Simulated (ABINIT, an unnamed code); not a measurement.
BaTe (Fm-3m), treated twice.

The database entry behind the starting cell differs from later determinations by our own check (about 0.2 % short), so it need not match the best structure at ambient conditions.

The structure is cubic, space group Fm-3m (No. 225). The conventional cell has a = 6.986 Å, b = 6.986 Å, c = 6.986 Å, α = 90.00°, β = 90.00°, γ = 90.00°. Nearest to Ba lie 6 Te at 3.49 Å. Nearest to Te lie 6 Ba at 3.49 Å. Farther neighbours and most contacts between anions are not listed.

```xyz
2
Lattice="0.0000 3.4930 3.4930 3.4930 0.0000 3.4930 3.4930 3.4930 0.0000" Properties=species:S:1:pos:R:3 pbc="T T T"
Ba    0.0000    0.0000    0.0000
Te    3.4930    3.4930    3.4930
```

The cell and positions come from the Crystallography Open Database and are kept as given unless a step says otherwise. Spin-orbit coupling is left out unless a run names it.

The first (ABINIT, G0W0 on PBE, norm-conserving files, 2×2×2 mesh, 69 bands, screening to 114.3 eV, Godby-Needs plasmon pole) moved the gap on the mesh from 1.54 eV to 2.67 eV.

What gap does the second give (unnamed code, G0W0 on PBE, PAW, 2×2×2 mesh, 69 bands, screening to 114.29 eV, contour deformation)?

2.01 eV, that is −0.65 eV from the first. The starting gaps already differ by −0.08 eV, and the corrections by −0.57 eV.

In the G0W0 run levels were corrected at 2 k points alone, so a gap called «on the mesh» is the least over those, and an edge elsewhere would be missed.

The 2×2×2 mesh is coarse for this cell (its supercell is 10 Å along the shortest edge). The RPA ε∞ on it, from the PBE start, is 12.16; such meshes misread the long-range screening, most where the gap is narrow.

Wall times in the study that this comes from, which may hold more runs than are used here (PBE, BaTe, 2 atoms), all on 1 thread of Arm Neoverse V1, shared host:

| program | run | k-mesh | cutoff | bands | empty bands | screening cutoff | frequencies | wall time |
| --- | --- | --- | --- | --- | --- | --- | --- | --- |
| unnamed code | G0W0 | 2×2×2 | 420 eV | – | 56 | 114.3 eV | contour deformation | 2.9 s |

Each time is that of one step. Some steps read the files of earlier runs, which need not all be listed here.

[Paths, hosts, dates, memory and timing lines, banners, echoed tables and standing remarks are left out of the program output.]

[Logs are printed without paths, hosts, clocks, repeated set-up lines and the standing remarks that a program may print on its own settings, such as how far it seeks lower states.]

[Runs of the session that timed out or met a known fault of the program may be left out.]

[Hosts, paths, dates, database ids (printed as entryN), source tags and the programs' standing remarks are cut or masked in the printed files.]

[G0W0 gaps are taken among the corrected bands and points alone; a level outside them can change the order at an edge.]

[Where the unnamed code stands beside ABINIT at settings called matched, ABINIT's density can come from a denser mesh and the files from another edition; pairs whose starting gaps differed by over 0.03 eV were left out, so agreement reads better than it is.]
